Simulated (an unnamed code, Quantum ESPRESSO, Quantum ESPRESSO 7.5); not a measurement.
# V(110), 5 layers: vacuum level and surface dipole

Wanted: work functions and the surface dipole of V(110), 5 layers at several levels, with their cost.

Calculated with Quantum ESPRESSO 7.5; plane-wave DFT, PBE, GBRV ultrasoft pseudopotentials (cross-check by the unnamed code with PAW datasets).

**What experiment says.**

For V (polycrystalline sample, no single face), “Anisotropic work function of elemental crystals” (2019, arxiv:1902.07811) quotes earlier work: work function, loosely compared (polycrystalline sample, no single face) 4.3 eV.

### Step 1. Starting point

The cell holds 5 atoms: 5 V. Its edges and angles: a = 2.615 Å, b = 2.615 Å, c = 24.542 Å, α = 90.0°, β = 90.0°, γ = 70.5°. It derives from V. Vacuum lies along c.

Structure file:

```cif
data_structure
_symmetry_space_group_name_H-M 'P 1'
_symmetry_Int_Tables_number 1
_cell_length_a 2.6154
_cell_length_b 2.6154
_cell_length_c 24.5418
_cell_angle_alpha 90.000
_cell_angle_beta 90.000
_cell_angle_gamma 70.529
_cell_volume 158.27
loop_
_atom_site_label
_atom_site_type_symbol
_atom_site_fract_x
_atom_site_fract_y
_atom_site_fract_z
_atom_site_occupancy
V1 V 0.00000 0.00000 0.32597 1
V2 V 0.50000 0.50000 0.41299 1
V3 V 0.00000 0.00000 0.50000 1
V4 V 0.50000 0.50000 0.58701 1
V5 V 0.00000 0.00000 0.67403 1
```

This run has no spin polarisation, although V can carry a moment. A spin-polarised state was not tried and may lie lower.

### Step 2. Relaxation with pw.x

The free layers are relaxed; atoms flagged 0 0 0 stay at their bulk places.

Contents of relax.in:

```
&control
  prefix = 'relax'
  outdir = './out'
  pseudo_dir = './pseudo'
  nstep = 40
  forc_conv_thr = 0.001
  calculation = 'relax'
/
&system
  ibrav = 0
  nat = 5
  ntyp = 1
  ecutwfc = 40
  ecutrho = 200
  occupations = 'smearing'
  smearing = 'mv'
  degauss = 0.02
/
&electrons
  conv_thr = 1e-07
  mixing_beta = 0.4
  electron_maxstep = 120
  mixing_mode = 'local-TF'
/
&ions
/
ATOMIC_SPECIES
  V   50.9415  v_pbe_v1.4.uspp.F.UPF
CELL_PARAMETERS angstrom
  2.13546247918337 -1.51000000000000 0.00000000000000
  2.13546247918337 1.51000000000000 0.00000000000000
  0.00000000000000 0.00000000000000 24.54184991673349
ATOMIC_POSITIONS crystal
  V   0.000000000000 0.000000000000 0.325973796887
  V   0.500000000000 0.500000000000 0.412986898444
  V   0.000000000000 0.000000000000 0.500000000000 0 0 0
  V   0.500000000000 0.500000000000 0.587013101556
  V   0.000000000000 0.000000000000 0.674026203113
K_POINTS automatic
  12 12 1 0 0 0
```

The run is started by

```bash
> OMP_NUM_THREADS=1 mpirun -n 4 pw.x -nk 4 -in relax.in > relax.out
```

The program printed:

```text
Program PWSCF v.7.5 starts
[citation notice left out]

     Parallel version (MPI & OpenMP), running on       4 processor cores
     Number of MPI processes:                 4
     Threads/MPI process:                     1

     MPI processes distributed on     1 nodes
[...]
Current dimensions of program PWSCF are:
     Max number of different atomic species (ntypx) = 10
     Max number of k-points (npk) =  40000
     Max angular momentum in pseudopotentials (lmaxx) =  4
     Message from routine setup:
     using ibrav=0 with symmetry is DISCOURAGED, use correct ibrav instead

     K-points division:     npool     =       4
     Subspace diagonalization in iterative solution of the eigenvalue problem:
     a serial algorithm will be used

     G-vector sticks info
     --------------------
     sticks:   dense  smooth     PW     G-vecs:    dense   smooth      PW
     Sum         367     283     99                50951    36277    7155

     Using Slab Decomposition

     bravais-lattice index     =            0
     lattice parameter (alat)  =       4.9424  a.u.
     unit-cell volume          =    1068.0775 (a.u.)^3
     number of atoms/cell      =            5
     number of atomic types    =            1
     number of electrons       =        65.00
     number of Kohn-Sham states=           40
     kinetic-energy cutoff     =      40.0000  Ry
     charge density cutoff     =     200.0000  Ry
     scf convergence threshold =      1.0E-07
     mixing beta               =       0.4000
     number of iterations used =            8  local-TF  mixing
     energy convergence thresh.=      1.0E-04
     force convergence thresh. =      1.0E-03
     Exchange-correlation=  SLA  PW   PBX  PBC
                           (   1   4   3   4   0   0   0)
     nstep                     =           40

     celldm(1)=   4.942384  celldm(2)=   0.000000  celldm(3)=   0.000000
     celldm(4)=   0.000000  celldm(5)=   0.000000  celldm(6)=   0.000000

     crystal axes: (cart. coord. in units of alat)
               a(1) = (   0.816497  -0.577350   0.000000 )
               a(2) = (   0.816497   0.577350   0.000000 )
               a(3) = (   0.000000   0.000000   9.383605 )

     reciprocal axes: (cart. coord. in units 2 pi/alat)
               b(1) = (  0.612372 -0.866025  0.000000 )
               b(2) = (  0.612372  0.866025 -0.000000 )
               b(3) = ( -0.000000  0.000000  0.106569 )

     PseudoPot. # 1 for V  read from file:
     ./pseudo/v_pbe_v1.4.uspp.F.UPF
     Pseudo is Ultrasoft + core correction, Zval = 13.0
     Generated by new atomic code, or converted to UPF format
     Using radial grid of  853 points,  6 beta functions with:
                l(1) =   0
                l(2) =   0
                l(3) =   1
                l(4) =   1
                l(5) =   2
                l(6) =   2
     Q(r) pseudized with  8 coefficients,  rinner =    1.100   1.100   1.100
                                                       1.100   1.100

     atomic species   valence    mass     pseudopotential
     V                13.00    50.94150     V ( 1.00)

      8 Sym. Ops., with inversion, found

   Cartesian axes

     site n.     atom                  positions (alat units)
         1        V      tau(   1) = (   0.0000000   0.0000000   3.0588094  )
         2        V      tau(   2) = (   0.8164966   0.0000000   3.8753060  )
         3        V      tau(   3) = (   0.0000000   0.0000000   4.6918025  )
         4        V      tau(   4) = (   0.8164966   0.0000000   5.5082991  )
         5        V      tau(   5) = (   0.0000000   0.0000000   6.3247957  )

     number of k points=    43  Marzari-Vanderbilt smearing, width (Ry)=  0.0200
                       cart. coord. in units 2pi/alat
        k(    1) = (   0.0000000   0.0000000   0.0000000), wk =   0.0138889
        k(    2) = (   0.0510310   0.0721688   0.0000000), wk =   0.0555556
        k(    3) = (   0.1020621   0.1443376   0.0000000), wk =   0.0555556
        k(    4) = (   0.1530931   0.2165064   0.0000000), wk =   0.0555556
        k(    5) = (   0.2041241   0.2886751   0.0000000), wk =   0.0555556
        k(    6) = (   0.2551552   0.3608439   0.0000000), wk =   0.0555556
        k(    7) = (  -0.3061862  -0.4330127   0.0000000), wk =   0.0277778
        k(    8) = (   0.1020621   0.0000000   0.0000000), wk =   0.0277778
        k(    9) = (   0.1530931   0.0721688   0.0000000), wk =   0.0555556
        k(   10) = (   0.2041241   0.1443376   0.0000000), wk =   0.0555556
[...]
k(   43) = (  -0.6123724   0.0000000   0.0000000), wk =   0.0138889

     Dense  grid:    50951 G-vectors     FFT dimensions: (  24,  24, 216)

     Smooth grid:    36277 G-vectors     FFT dimensions: (  20,  20, 192)

     Estimated max dynamical RAM per process >     109.52 MB

     Estimated total dynamical RAM >     400.78 MB

     Check: negative core charge=   -0.000004

     Initial potential from superposition of free atoms

     starting charge      64.9939, renormalised to      65.0000

     negative rho (up, down):  6.832E-03 0.000E+00
     Starting wfcs are   50 randomized atomic wfcs

     total cpu time spent up to now is        1.2 secs

     per-process dynamical memory:    67.4 Mb

     Self-consistent Calculation

     iteration #  1     ecut=    40.00 Ry     beta= 0.40
     Davidson diagonalization with overlap
     ethr =  1.00E-02,  avg # of iterations =  2.7

     negative rho (up, down):  7.804E-03 0.000E+00

     total cpu time spent up to now is        3.9 secs

     total energy              =    -725.16763038 Ry
     estimated scf accuracy    <       9.42155865 Ry

     iteration #  2     ecut=    40.00 Ry     beta= 0.40
[...]
negative rho (up, down):  8.059E-03 0.000E+00

[...]
total energy              =    -725.24780065 Ry
     estimated scf accuracy    <       0.69166372 Ry

     iteration #  3     ecut=    40.00 Ry     beta= 0.40
[...]
negative rho (up, down):  9.924E-03 0.000E+00

[...]
total energy              =    -725.10772910 Ry
     estimated scf accuracy    <       1.36801254 Ry

     iteration #  4     ecut=    40.00 Ry     beta= 0.40
[...]
negative rho (up, down):  8.995E-03 0.000E+00

[...]
total energy              =    -725.20561741 Ry
     estimated scf accuracy    <       1.24259689 Ry

     iteration #  5     ecut=    40.00 Ry     beta= 0.40
[...]
new trust radius        =       0.0229242861 bohr
     new conv_thr            =       0.0000001000 Ry

ATOMIC_POSITIONS (crystal)
V                0.0000000000        0.0000000000        0.3264680958
V                0.5000000000        0.5000000000        0.4127054261
V                0.0000000000        0.0000000000        0.5000000000    0   0   0
V                0.5000000000        0.5000000000        0.5872945739
V                0.0000000000        0.0000000000        0.6735319042

[...]
NEW-OLD atomic charge density approx. for the potential

     Check: negative core charge=   -0.000004

     negative rho (up, down):  9.378E-03 0.000E+00

     total cpu time spent up to now is       53.5 secs

     per-process dynamical memory:    72.8 Mb

     Self-consistent Calculation

     iteration #  1     ecut=    40.00 Ry     beta= 0.40
     Davidson diagonalization with overlap
     ethr =  1.00E-06,  avg # of iterations =  6.4

     negative rho (up, down):  9.336E-03 0.000E+00

     total cpu time spent up to now is       58.7 secs

     total energy              =    -725.22074877 Ry
     estimated scf accuracy    <       0.00300276 Ry

[...]
iteration # 10     ecut=    40.00 Ry     beta= 0.40
[...]
negative rho (up, down):  9.331E-03 0.000E+00

[...]
End of self-consistent calculation

[...]
the Fermi energy is     4.5131 ev

!    total energy              =    -725.22090777 Ry
     estimated scf accuracy    <          5.5E-09 Ry
     smearing contrib. (-TS)   =       0.00209830 Ry
     internal energy E=F+TS    =    -725.22300607 Ry

     The total energy is F=E-TS. E is the sum of the following terms:
     one-electron contribution =   -6058.10568239 Ry
     hartree contribution      =    3030.77288226 Ry
     xc contribution           =     -97.92698526 Ry
     ewald contribution        =    2400.03677931 Ry

     convergence has been achieved in  10 iterations

     negative rho (up, down):  9.331E-03 0.000E+00

     Forces acting on atoms (cartesian axes, Ry/au):

     atom    1 type  1   force =     0.00000000    0.00000000    0.02136447
     atom    2 type  1   force =     0.00000000    0.00000000   -0.01096417
     atom    3 type  1   force =     0.00000000    0.00000000    0.00000000
     atom    4 type  1   force =     0.00000000    0.00000000    0.01096417
     atom    5 type  1   force =     0.00000000    0.00000000   -0.02136447

     Total force =     0.033960     Total SCF correction =     0.000204
     Energy error            =      1.3E-03 Ry
     Gradient error          =      2.1E-02 Ry/Bohr

     number of scf cycles    =   2
     number of bfgs steps    =   1

     energy             old  =    -725.2195790862 Ry
     energy             new  =    -725.2209077729 Ry

     CASE: energy            _new < energy            _old

     WARNING: bfgs curvature condition failed, Theta= 0.880
     new trust radius        =       0.0252167147 bohr
     new conv_thr            =       0.0000000133 Ry

ATOMIC_POSITIONS (crystal)
V                0.0000000000        0.0000000000        0.3270118246
V                0.5000000000        0.5000000000        0.4124196776
V                0.0000000000        0.0000000000        0.5000000000    0   0   0
V                0.5000000000        0.5000000000        0.5875803224
V                0.0000000000        0.0000000000        0.6729881754

[...]
NEW-OLD atomic charge density approx. for the potential

     Check: negative core charge=   -0.000004

     negative rho (up, down):  9.853E-03 0.000E+00

     total cpu time spent up to now is       81.1 secs

     per-process dynamical memory:    72.8 Mb

     Self-consistent Calculation

     iteration #  1     ecut=    40.00 Ry     beta= 0.40
     Davidson diagonalization with overlap
     ethr =  1.00E-06,  avg # of iterations =  6.6

     negative rho (up, down):  9.813E-03 0.000E+00

     total cpu time spent up to now is       86.4 secs

     total energy              =    -725.22202023 Ry
     estimated scf accuracy    <       0.00327820 Ry

[...]
iteration # 15     ecut=    40.00 Ry     beta= 0.40
[...]
negative rho (up, down):  9.829E-03 0.000E+00

[...]
End of self-consistent calculation

[...]
the Fermi energy is     4.5180 ev

!    total energy              =    -725.22220026 Ry
     estimated scf accuracy    <          1.5E-10 Ry
     smearing contrib. (-TS)   =       0.00206712 Ry
     internal energy E=F+TS    =    -725.22426738 Ry

     The total energy is F=E-TS. E is the sum of the following terms:
     one-electron contribution =   -6073.55976784 Ry
     hartree contribution      =    3038.51363255 Ry
     xc contribution           =     -97.93908708 Ry
     ewald contribution        =    2407.76095499 Ry

     convergence has been achieved in  15 iterations

     negative rho (up, down):  9.829E-03 0.000E+00

     Forces acting on atoms (cartesian axes, Ry/au):

     atom    1 type  1   force =     0.00000000    0.00000000    0.01954034
     atom    2 type  1   force =     0.00000000    0.00000000   -0.00863291
     atom    3 type  1   force =     0.00000000    0.00000000    0.00000000
     atom    4 type  1   force =     0.00000000    0.00000000    0.00863291
     atom    5 type  1   force =     0.00000000    0.00000000   -0.01954034

     Total force =     0.030211     Total SCF correction =     0.000035
     Energy error            =      1.3E-03 Ry
     Gradient error          =      2.0E-02 Ry/Bohr

     number of scf cycles    =   3
     number of bfgs steps    =   2

     energy             old  =    -725.2209077729 Ry
     energy             new  =    -725.2222002590 Ry

     CASE: energy            _new < energy            _old

     new trust radius        =       0.0378250721 bohr
     new conv_thr            =       0.0000000129 Ry

ATOMIC_POSITIONS (crystal)
V                0.0000000000        0.0000000000        0.3278274178
V                0.5000000000        0.5000000000        0.4120392268
V                0.0000000000        0.0000000000        0.5000000000    0   0   0
V                0.5000000000        0.5000000000        0.5879607732
V                0.0000000000        0.0000000000        0.6721725822

[...]
NEW-OLD atomic charge density approx. for the potential

     Check: negative core charge=   -0.000004

     negative rho (up, down):  1.116E-02 0.000E+00

     total cpu time spent up to now is      120.9 secs

     per-process dynamical memory:    72.8 Mb

     Self-consistent Calculation

     iteration #  1     ecut=    40.00 Ry     beta= 0.40
     Davidson diagonalization with overlap
     ethr =  1.00E-06,  avg # of iterations =  7.9

     negative rho (up, down):  1.110E-02 0.000E+00

     total cpu time spent up to now is      126.9 secs

     total energy              =    -725.22338321 Ry
     estimated scf accuracy    <       0.00709592 Ry

[...]
iteration # 16     ecut=    40.00 Ry     beta= 0.40
[...]
negative rho (up, down):  1.112E-02 0.000E+00

[...]
End of self-consistent calculation

[...]
the Fermi energy is     4.5383 ev

!    total energy              =    -725.22804221 Ry
     estimated scf accuracy    <          2.7E-09 Ry
     smearing contrib. (-TS)   =       0.00242591 Ry
     internal energy E=F+TS    =    -725.23046812 Ry

     The total energy is F=E-TS. E is the sum of the following terms:
     one-electron contribution =   -6300.55322543 Ry
     hartree contribution      =    3152.14150152 Ry
     xc contribution           =     -98.07412679 Ry
     ewald contribution        =    2521.25538258 Ry

     convergence has been achieved in  11 iterations

     negative rho (up, down):  1.087E-02 0.000E+00

     Forces acting on atoms (ca
```

Run time: 8.7 min. Hardware: 4 MPI ranks of Arm Neoverse V2, shared host; peak memory 0.57 GiB.

Step by step:

```tsv
step	energy less that of the first step (eV)	largest force (eV/Å)
1	0.0000	0.5894
2	-0.0181	0.5493
3	-0.0357	0.5024
4	-0.0576	0.4246
5	-0.0805	0.2905
6	-0.0931	0.2632
7	-0.0957	0.2390
8	-0.0986	0.2192
9	-0.1029	0.1973
10	-0.1085	0.1679
11	-0.1151	0.1245
12	-0.1214	0.0574
13	-0.1231	0.0061
14	-0.1231	0.0004
```

The atoms that moved most (Å):

```tsv
atom	dx	dy	dz	length
V1	0.000	0.000	0.211	0.211
V5	0.000	0.000	-0.211	0.211
V4	0.000	0.000	-0.042	0.042
V2	0.000	0.000	0.042	0.042
```

The relaxation lowers the energy by 25 meV an atom. On the free atoms the largest force ends at 0.000 eV/Å.

Numbers from this step:

```
free energy  : -9867.2381 eV
Fermi energy : 4.519 eV
```

(Continued in part 2 of 5.)

[Logs are printed without paths, hosts, clocks, repeated set-up lines and the standing remarks that a program may print on its own settings, such as how far it seeks lower states.]

[Hosts, paths, dates, database ids (printed as entryN), source tags and the programs' standing remarks are cut or masked in the printed files.]

[Maps of the electrostatic potential energy from the unnamed code leave out the sawtooth potential of an applied field or a dipole correction, so their vacuum need not be flat; planar profiles and work functions include it.]
